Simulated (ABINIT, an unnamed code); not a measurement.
# Excitons of MgS (Niningerite) on ever denser meshes, part 2 of 3

How far does the k mesh set the exciton binding of MgS (Niningerite)?

ABINIT 10.8.3.22 (patched build) and the unnamed code; LDA and many-body steps on it, plane waves. Known limits of the many-body steps: not at the basis limit; coarse k mesh; bindings not settled in the k mesh.

So far. Step 4 (Self-energy, 4×4×4 mesh, 39 bands, screening to 119.7 …): The gap on the mesh goes from 2.56 eV to 4.29 eV, a correction of +1.73 eV. Step 5 (Excitons): The lowest state lies at 4.739 eV, 0.471 eV under the direct gap.

## 6. Triplet (no exchange term)

Level of this step: Bethe-Salpeter equation on LDA with a scissors shift, plane waves, norm-conserving pseudopotentials (ABINIT).

Input file run.abi:

```
acell 3*1.0 Angstrom
rprim 
  0.000000000000 2.601650000000 2.601650000000
  2.601650000000 0.000000000000 2.601650000000
  2.601650000000 2.601650000000 0.000000000000
ntypat 2
znucl 12 16
natom 2
typat 1 2
xred 
  0.000000000000 0.000000000000 0.000000000000
  0.500000000000 0.500000000000 0.500000000000
pp_dirpath "pseudos"
pseudos "Mg.upf, S.upf"
ecut 38
ngkpt 4 4 4
nshiftk 1
shiftk 0 0 0
kptopt 1
chksymbreak 0
istwfk *1
occopt 1
irdwfk 1
optdriver 99
bs_calctype 1
mbpt_sciss 1.733 eV
bs_loband 6
nband 10
bs_exchange_term 0
bs_coulomb_term 11
bs_coupling 0
bs_algorithm 1
bs_freq_mesh 0 9 0.05 eV
zcut 0.15 eV
ecuteps 4
ecutwfn 19
inclvkb 2
irdscr 1
indata_prefix "in"
outdata_prefix "out"
tmpdata_prefix "tmp"
```

On the command line:

```sh
$ abinit run.abi > log
```

Numbers of over 12 decimals in the logs are rounded to 6 here.

The program printed:

```text
.Version 10.8.3.22 of ABINIT. v10.8.2 released Aug 2026.

 Symmetries : space group Fm -3 m (#225); Bravais cF (face-center cubic)
[... echo of the input left out ...]
== DATASET  1 ==================================================================
-   mpi_nproc: 1, omp_nthreads: -1 (-1 if OMP is not activated)

--- !DatasetInfo
iteration_state: {dtset: 1, }
dimensions: {natom: 2, nkpt: 8, mband: 10, nsppol: 1, nspinor: 1, nspden: 1, mpw: 960, }
cutoff_energies: {ecut:  19.0, pawecutdg:  -1.0, }
electrons: {nelect:   1.60000000E+01, charge:   0.00000000E+00, occopt:   1.00000000E+00, tsmear:   1.00000000E-02, }

 Exciton: Calculation of dielectric properties by solving the Bethe-Salpeter equation
 in frequency domain and reciprocal space on a transitions basis set.
 Based on a program developed by L. Reining, V. Olevano, F. Sottile,
 S. Albrecht, and G. Onida. Incorporated in ABINIT by M. Giantomassi.

.Using double precision arithmetic ; gwpc =  8

[... cell and pseudopotentials left out ...]
--------------------------------------------------------------------------------

 ==== K-mesh for the wavefunctions ====
 Number of points in the irreducible wedge :     8
[... list of points left out ...]
 Together with 48 symmetry operations and time-reversal symmetry
 yields    64 points in the full Brillouin Zone.

 ==== Q-mesh for the screening function ====
 Number of points in the irreducible wedge :     8
[... list of points left out ...]
 Together with 48 symmetry operations and time-reversal symmetry
 yields    64 points in the full Brillouin Zone.

 vcoul_init : cutoff-mode = AUXILIARY_FUNCTION
 q-points for optical limit:   1
     1)      0.000010    0.000020    0.000030
 setmesh: FFT mesh size selected  =    20x   20x   20
[...]
q = (  0.782470  0.782470  0.000000) [r.l.u.]
 Number of electrons calculated from density =   15.9562; Expected =   16.0000
 average of density, n =  0.067136
 r_s =    1.5263
 omega_plasma =   24.9939 [eV]

. Writing resonant excitonic Hamiltonian on file out_BSR; file size=   0.00 [Gb].
 Direct diagonalization of the resonant excitonic Hamiltonian, Matrix size= 384
. Using LAPACK sequential version.
 Excitonic eigenvalues in eV up to n=   32
   4.70922   4.71033   4.71067   5.49325   5.49720   5.49851   5.50521   5.52495
   5.52764   6.01028   6.03137   6.03682   6.14257   6.16735   6.16849   6.21659
   6.21694   6.30518   6.30767   6.36163   6.37802   6.37832   6.38482   6.38504
   6.38526   6.38705   6.38736   6.39231   6.39235   6.39244   6.39918   6.40737

 First excitonic eigenvalue=    4.71 [eV]
 Last  excitonic eigenvalue=   12.92 [eV]

 GW  direct gap       5.21  0.00 [eV]
 EXC direct gap       4.71  0.00 [eV]
 EXC binding energy   0.50  0.00 [eV]

 Excitonic eigenvalues up to the GW energy gap [eV]
  1 (  4.71  0.00)
  2 (  4.71  0.00)
  3 (  4.71  0.00)

 Macroscopic dielectric function:
 omega [eV] <KS_RPA_nlf>  <GW_RPA_nlf>  <BSE>
   0.0000   6.6073   0.0000   5.2591   0.0000   6.0153   0.0000
   0.0500   6.6078   0.0030   5.2593   0.0012   6.0157   0.0020
   0.1000   6.6093   0.0060   5.2599   0.0025   6.0167   0.0041
[...]
0.4000   6.6395   0.0244   5.2724   0.0100   6.0371   0.0165
   0.4500   6.6482   0.0276   5.2759   0.0113   6.0429   0.0186

 Writing KS-RPA macroscopic dielectric function without local fields to file: out_RPA_NLF_MDF
 Writing GW-RPA macroscopic dielectric function without local fields to file: out_GW_NLF_MDF
 Writing EXC Macroscopic dielectric function to file: out_EXC_MDF

== END DATASET(S) ==============================================================
================================================================================

 -outvars: echo values of variables after computation  --------
           etotal      0.0000000000E+00
            nband          10
             nkpt           8
          spgroup         225
 [... the other variables as echoed above ...]

 Calculation completed.
```

The job ended (1 MPI rank of Arm Neoverse V1, shared host).

The lowest triplet lies at 4.709 eV; without spin-orbit coupling triplets are dark, so no spectrum is read.

## 7. Beyond Tamm-Dancoff

Changes to run.abi since step 6:

```diff
@@ -28,5 +28,5 @@
 nband 10
-bs_exchange_term 0
+bs_exchange_term 1
 bs_coulomb_term 11
-bs_coupling 0
+bs_coupling 1
 bs_algorithm 1
```

On the command line:

```sh
$ abinit run.abi > log
```

The program printed:

```text
.Version 10.8.3.22 of ABINIT. v10.8.2 released Aug 2026.

 Symmetries : space group Fm -3 m (#225); Bravais cF (face-center cubic)
[... echo of the input left out ...]
== DATASET  1 ==================================================================
-   mpi_nproc: 1, omp_nthreads: -1 (-1 if OMP is not activated)

--- !DatasetInfo
iteration_state: {dtset: 1, }
dimensions: {natom: 2, nkpt: 8, mband: 10, nsppol: 1, nspinor: 1, nspden: 1, mpw: 960, }
cutoff_energies: {ecut:  19.0, pawecutdg:  -1.0, }
electrons: {nelect:   1.60000000E+01, charge:   0.00000000E+00, occopt:   1.00000000E+00, tsmear:   1.00000000E-02, }

 Exciton: Calculation of dielectric properties by solving the Bethe-Salpeter equation
 in frequency domain and reciprocal space on a transitions basis set.
 Based on a program developed by L. Reining, V. Olevano, F. Sottile,
 S. Albrecht, and G. Onida. Incorporated in ABINIT by M. Giantomassi.

.Using double precision arithmetic ; gwpc =  8

[... cell and pseudopotentials left out ...]
--------------------------------------------------------------------------------

 ==== K-mesh for the wavefunctions ====
 Number of points in the irreducible wedge :     8
[... list of points left out ...]
 Together with 48 symmetry operations and time-reversal symmetry
 yields    64 points in the full Brillouin Zone.

 ==== Q-mesh for the screening function ====
 Number of points in the irreducible wedge :     8
[... list of points left out ...]
 Together with 48 symmetry operations and time-reversal symmetry
 yields    64 points in the full Brillouin Zone.

 vcoul_init : cutoff-mode = AUXILIARY_FUNCTION
 q-points for optical limit:   1
     1)      0.000010    0.000020    0.000030
 setmesh: FFT mesh size selected  =    20x   20x   20
[...]
q = (  0.903519  0.000000  0.000000) [r.l.u.]
 q = (  0.000000  0.903519  0.000000) [r.l.u.]
 q = (  0.000000  0.000000  0.903519) [r.l.u.]
 q = ( -0.000000  0.782470  0.782470) [r.l.u.]
 q = (  0.782470  0.000000  0.782470) [r.l.u.]
 q = (  0.782470  0.782470  0.000000) [r.l.u.]
 Number of electrons calculated from density =   15.9562; Expected =   16.0000
 average of density, n =  0.067136
 r_s =    1.5263
 omega_plasma =   24.9939 [eV]

. Writing resonant excitonic Hamiltonian on file out_BSR; file size=   0.00 [Gb].
. Writing coupling excitonic Hamiltonian on file out_BSC; file size=   0.00 [Gb].
. Direct diagonalization of the full excitonic Hamiltonian, Matrix size= 768
. Using LAPACK sequential version to solve FHv = ev with H positive definite.
 First excitonic eigenvalue:    4.74 [eV].
 Last  excitonic eigenvalue:   12.94 [eV].

 GW  direct gap       5.21  0.00 [eV]
 EXC direct gap       4.74  0.00 [eV]
 EXC binding energy   0.47  0.00 [eV]

 Excitonic eigenvalues up to the GW energy gap [eV]
385 (  4.74  0.00)
386 (  4.74  0.00)
387 (  4.74  0.00)

 Macroscopic dielectric function:
 omega [eV] <KS_RPA_nlf>  <GW_RPA_nlf>  <BSE>
   0.0000   6.6073   0.0000   5.2591   0.0000   5.5774   0.0000
   0.0500   6.6078   0.0030   5.2593   0.0012   5.5777   0.0018
   0.1000   6.6093   0.0060   5.2599   0.0025   5.5786   0.0035
[...]
0.4000   6.6395   0.0244   5.2724   0.0100   5.5962   0.0142
   0.4500   6.6482   0.0276   5.2759   0.0113   5.6012   0.0160

 Writing KS-RPA macroscopic dielectric function without local fields to file: out_RPA_NLF_MDF
 Writing GW-RPA macroscopic dielectric function without local fields to file: out_GW_NLF_MDF
 Writing EXC Macroscopic dielectric function to file: out_EXC_MDF

== END DATASET(S) ==============================================================
================================================================================

 -outvars: echo values of variables after computation  --------
           etotal      0.0000000000E+00
            nband          10
             nkpt           8
          spgroup         225
 [... the other variables as echoed above ...]

 Calculation completed.
```

Hardware: 1 MPI rank.

This step gave:

| Item | Value |
| --- | --- |
| direct gap of the transition levels | 5.209 eV |
| transitions in the window | 384 |
| lowest state | 4.74 eV |
| binding of the lowest state below the direct gap | 0.4693 eV |
| Coulomb term of one mesh cell | 0.4788 eV |

The binding is 0.98 times the screened Coulomb term of one mesh cell (0.48 eV), so it is not shown settled.

The lowest state lies at 4.740 eV, 0.469 eV under the direct gap.

## 8. RPA with local fields (no direct term)

Changes to run.abi since step 7:

```diff
@@ -27,8 +27,8 @@
 bs_loband 6
-nband 10
+nband 11
 bs_exchange_term 1
-bs_coulomb_term 11
-bs_coupling 1
-bs_algorithm 1
-bs_freq_mesh 0 9 0.05 eV
+bs_coulomb_term 0
+bs_coupling 0
+bs_algorithm 2
+bs_freq_mesh 0 11 0.1 eV
 zcut 0.15 eV
@@ -38,2 +38,4 @@
 irdscr 1
+bs_haydock_niter 300
+bs_haydock_tol -0.02 0
 indata_prefix "in"
```

On the command line:

```sh
$ abinit run.abi > log
```

The program printed:

```text
.Version 10.8.3.22 of ABINIT. v10.8.2 released Aug 2026.

 Symmetries : space group Fm -3 m (#225); Bravais cF (face-center cubic)
[... echo of the input left out ...]
== DATASET  1 ==================================================================
-   mpi_nproc: 1, omp_nthreads: -1 (-1 if OMP is not activated)

--- !DatasetInfo
iteration_state: {dtset: 1, }
dimensions: {natom: 2, nkpt: 8, mband: 11, nsppol: 1, nspinor: 1, nspden: 1, mpw: 960, }
cutoff_energies: {ecut:  19.0, pawecutdg:  -1.0, }
[...]
0.1000   7.0189   0.0062   5.6005   0.0026   5.3324   0.0023
   0.2000   7.0250   0.0124   5.6031   0.0052   5.3346   0.0046
[...]
0.8000   7.1522   0.0524   5.6554   0.0212   5.3807   0.0187
   0.9000   7.1894   0.0599   5.6705   0.0241   5.3940   0.0212

== END DATASET(S) ==============================================================
================================================================================

 -outvars: echo values of variables after computation  --------
           etotal      0.0000000000E+00
            nband          11
             nkpt           8
          spgroup         225
 [... the other variables as echoed above ...]

 Calculation completed.
```

This step gave:

| Property | Result |
| --- | --- |
| direct gap of the transition levels | 5.209 eV |
| transitions in the window | 576 |

## 9. Dielectric constant by perturbation theory

This step: unnamed code; DFT, LDA, linear response to an electric field, plane waves, PAW.

The response to a uniform field gives ε∞, a yardstick for the screening that GW builds on its mesh.

Input file input.yaml:

```yaml
crystal:
  lattice:
    - [0.0, 2.60165, 2.60165]
    - [2.60165, 0.0, 2.60165]
    - [2.60165, 2.60165, 0.0]
  atoms:
    - { symbol: Mg, position: [0.0, 0.0, 0.0] }
    - { symbol: S, position: [0.5, 0.5, 0.5] }
kpoints:
  mp_grid: { grid: [8, 8, 8] }
hamiltonian:
  xc: lda
scf:
  occupations: { method: fixed }
dielectric: {}
```

On the command line:

```sh
$ dft run input.yaml --threads 1 --pin off --max-ram 1382MiB --backend cpu --events-out ev --progress --plain --runs-dir out
```

The program printed:

```text
Engine: dft, aarch64-unknown-linux-gnu
Pseudopotentials: kind: paw
Pseudopotential: Mg, paw, valence charge 10, recommended cutoff 420 eV (normal), Mg.paw
Pseudopotential: S, paw, valence charge 6, recommended cutoff 420 eV (normal), S.paw
Functional definition: SPW92
  exchange = slater_x
  correlation = pw_c
Crystal: 2 atoms, lattice volume = 35.219 Å³
[...]
site 0:
         2.33622   -0.00000    0.00000
         0.00000    2.33622    0.00000
        -0.00000    0.00000    2.33622
    site 1:
        -2.33622    0.00000   -0.00000
        -0.00000   -2.33622   -0.00000
         0.00000   -0.00000   -2.33622
  Z* charge neutrality: 1.075e-4 e pre-enforcement
  solved inside a basis spanned on kpoints, on 8×8×8 k-points, its susceptibility summed on 12×12×12: ε∞ is read to err by 1.4e-2, Z* by 1.1e-2 e (field_mesh: kpoints solves on kpoints); Z* is corrected for what the basis lacks
[key lines of the parts left out:]
SCF converged after 7 iterations
Free energy (F): -2774.162827 eV
Fermi energy:    6.187173 eV
```

Run time: 20 s. Hardware: 1 thread; peak memory 0.35 GiB.

The field response gives a mean ε∞ of 5.59, which the model screening below takes as its input.

## 10. Model screening

This step: ABINIT 10.8.3.22 (patched build); Bethe-Salpeter equation on LDA with a scissors shift, plane waves, norm-conserving pseudopotentials.

Changes to run.abi since step 8:

```diff
@@ -29,3 +29,3 @@
 bs_exchange_term 1
-bs_coulomb_term 0
+bs_coulomb_term 21
 bs_coupling 0
@@ -37,3 +37,4 @@
 inclvkb 2
-irdscr 1
+mdf_epsinf 5.59
+irdden 1
 bs_haydock_niter 300
```

On the command line:

```sh
$ abinit run.abi > log
```

The program printed:

```text
.Version 10.8.3.22 of ABINIT. v10.8.2 released Aug 2026.

 Symmetries : space group Fm -3 m (#225); Bravais cF (face-center cubic)
[... echo of the input left out ...]
== DATASET  1 ==================================================================
-   mpi_nproc: 1, omp_nthreads: -1 (-1 if OMP is not activated)

--- !DatasetInfo
iteration_state: {dtset: 1, }
dimensions: {natom: 2, nkpt: 8, mband: 11, nsppol: 1, nspinor: 1, nspden: 1, mpw: 960, }
cutoff_energies: {ecut:  19.0, pawecutdg:  -1.0, }
[...]
0.1000   7.0189   0.0062   5.6005   0.0026   6.0880   0.0037
   0.2000   7.0250   0.0124   5.6031   0.0052   6.0917   0.0074
[...]
0.8000   7.1522   0.0524   5.6554   0.0212   6.1670   0.0307
   0.9000   7.1894   0.0599   5.6705   0.0241   6.1887   0.0349

== END DATASET(S) ==============================================================
================================================================================

 -outvars: echo values of variables after computation  --------
           etotal      0.0000000000E+00
            nband          11
             nkpt           8
          spgroup         225
 [... the other variables as echoed above ...]

 Calculation completed.
```

Hardware: 1 MPI rank.

Numbers from this step:

```
direct gap of the transition levels : 5.209 eV
transitions in the window           : 576
Coulomb term of one mesh cell       : 0.5582 eV
```

The ε₂ has structure finer than the step of the table below, so its rows give means over 0.25 eV, whole bins alone (the curve runs from 0 to 10.9 eV). Peaks (eV: height): BSE 4.700: 8.63, 6.100: 31.7, 6.600: 20.2, 9.200: 7.37; no electron-hole interaction 7.200: 28.9, 9.700: 12.0; Kohn-Sham, no shift 5.400: 29.9, 7.900: 11.5.

Mean over the three Cartesian directions of q; broadening 0.15 eV; transition window only. Limits: finite bands, cutoff and mesh; coarse k mesh; exciton not shown settled in the k mesh. The ε₂ by photon energy; means over each step:

| photon energy (eV) | BSE | no electron-hole interaction | Kohn-Sham, no shift |
| --- | --- | --- | --- |
| 0.25 | 0.00929 | 0.00650 | 0.0156 |
| 0.50 | 0.0188 | 0.0131 | 0.0317 |
| 0.75 | 0.0287 | 0.0199 | 0.0489 |
| 1.00 | 0.0393 | 0.0270 | 0.0678 |
| 1.25 | 0.0508 | 0.0346 | 0.0894 |
| 1.50 | 0.0636 | 0.0428 | 0.115 |
| 1.75 | 0.0781 | 0.0518 | 0.146 |
| 2.00 | 0.0950 | 0.0619 | 0.186 |
| 2.25 | 0.115 | 0.0733 | 0.242 |
| 2.50 | 0.140 | 0.0866 | 0.325 |
| 2.75 | 0.171 | 0.102 | 0.471 |
| 3.00 | 0.212 | 0.121 | 0.819 |
| 3.25 | 0.268 | 0.144 | 2.19 |
| 3.50 | 0.350 | 0.173 | 4.31 |
| 3.75 | 0.486 | 0.212 | 2.38 |
| 4.00 | 0.753 | 0.267 | 2.88 |
| 4.25 | 1.48 | 0.352 | 5.72 |
| 4.50 | 4.65 | 0.504 | 4.60 |
| 4.75 | 6.64 | 0.873 | 7.99 |
| 5.00 | 3.28 | 2.38 | 19.3 |
| 5.25 | 4.79 | 4.27 | 22.7 |
| 5.50 | 8.43 | 2.33 | 23.7 |
| 5.75 | 9.59 | 3.05 | 14.1 |
| 6.00 | 24.8 | 5.80 | 15.0 |
| 6.25 | 20.3 | 4.57 | 12.8 |
| 6.50 | 16.0 | 8.63 | 10.00 |
| 6.75 | 14.7 | 19.9 | 4.87 |
| 7.00 | 8.50 | 22.9 | 3.40 |
| 7.25 | 9.51 | 23.0 | 5.52 |
| 7.50 | 7.48 | 14.0 | 5.11 |
| 7.75 | 6.88 | 15.2 | 7.74 |
| 8.00 | 3.57 | 12.5 | 10.1 |
| 8.25 | 2.42 | 9.70 | 5.48 |
| 8.50 | 3.78 | 4.67 | 3.10 |
| 8.75 | 3.79 | 3.42 | 2.71 |
| 9.00 | 5.25 | 5.65 | 2.02 |
| 9.25 | 6.51 | 5.06 | 1.06 |
| 9.50 | 4.95 | 8.12 | 0.983 |
| 9.75 | 5.36 | 9.88 | 1.50 |
| 10.00 | 4.65 | 5.31 | 1.66 |
| 10.25 | 4.13 | 2.98 | 1.95 |
| 10.50 | 1.86 | 2.75 | 1.77 |
| 10.75 | 1.32 | 1.92 | 2.81 |

## 11. Empty states on the mesh, 6×6×6 mesh, 22 bands

This step: DFT, LDA, plane waves, norm-conserving pseudopotentials.

Input file run.abi:

```
acell 3*1.0 Angstrom
rprim 
  0.000000000000 2.601650000000 2.601650000000
  2.601650000000 0.000000000000 2.601650000000
  2.601650000000 2.601650000000 0.000000000000
ntypat 2
znucl 12 16
natom 2
typat 1 2
xred 
  0.000000000000 0.000000000000 0.000000000000
  0.500000000000 0.500000000000 0.500000000000
pp_dirpath "pseudos"
pseudos "Mg.upf, S.upf"
ecut 38
ngkpt 6 6 6
nshiftk 1
shiftk 0.11 0.21 0.31
kptopt 3
chksymbreak 0
iscf -2
irdden 1
istwfk *1
nband 22
nbdbuf 4
tolwfr 1e-09
nstep 60
prtvol 0
indata_prefix "in"
outdata_prefix "out"
tmpdata_prefix "tmp"
```

On the command line:

```sh
$ abinit run.abi > log
```

The program printed:

```text
.Version 10.8.3.22 of ABINIT. v10.8.2 released Aug 2026.

 Symmetries : space group Fm -3 m (#225); Bravais cF (face-center cubic)
[... echo of the input left out ...]
== DATASET  1 ==================================================================
-   mpi_nproc: 1, omp_nthreads: -1 (-1 if OMP is not activated)

--- !DatasetInfo
iteration_state: {dtset: 1, }
dimensions: {natom: 2, nkpt: 216, mband: 22, nsppol: 1, nspinor: 1, nspden: 1, mpw: 2698, }
cutoff_energies: {ecut:  38.0, pawecutdg:  -1.0, }
[...]
-2.57042   -1.37272   -1.37271   -1.37271   -0.31261    0.14595    0.15027    0.15110
   0.28474    0.43578    0.44106    0.44182    0.51804    0.52644    0.61261    0.62846
   0.62884    0.63771    0.92141    1.08405    1.08616    1.09219
 prteigrs : prtvol=0 or 1, do not print more k-points.

== END DATASET(S) ==============================================================
================================================================================

 -outvars: echo values of variables after computation  --------
            nband          22
             nkpt         216
          spgroup         225
 [... the other variables as echoed above ...]

 Calculation completed.
```

Numbers from this step:

| Property | Result |
| --- | --- |
| gap | 2.644 eV |
| k of the valence top | 0.0183, 0.035, 0.0517 |
| k of the conduction bottom | 0.0183, -0.465, -0.4483 |
| least direct gap | 3.637 eV |
| k points computed | 216 |
| lowest point of the top converged band, above the valence top | 13.24 eV |

On this mesh the gap is 2.644 eV.

(Continued in part 3 of 3.)

[Paths, hosts, dates, memory and timing lines, banners, echoed tables and standing remarks are left out of the program output.]

[Logs are printed without paths, hosts, clocks, repeated set-up lines and the standing remarks that a program may print on its own settings, such as how far it seeks lower states.]

[Runs of the session that timed out or met a known fault of the program may be left out.]

[Hosts, paths, dates, database ids (printed as entryN), source tags and the programs' standing remarks are cut or masked in the printed files.]

[G0W0 gaps are taken among the corrected bands and points alone; a level outside them can change the order at an edge.]

[Where the unnamed code stands beside ABINIT at settings called matched, ABINIT's density can come from a denser mesh and the files from another edition; pairs whose starting gaps differed by over 0.03 eV were left out, so agreement reads better than it is.]
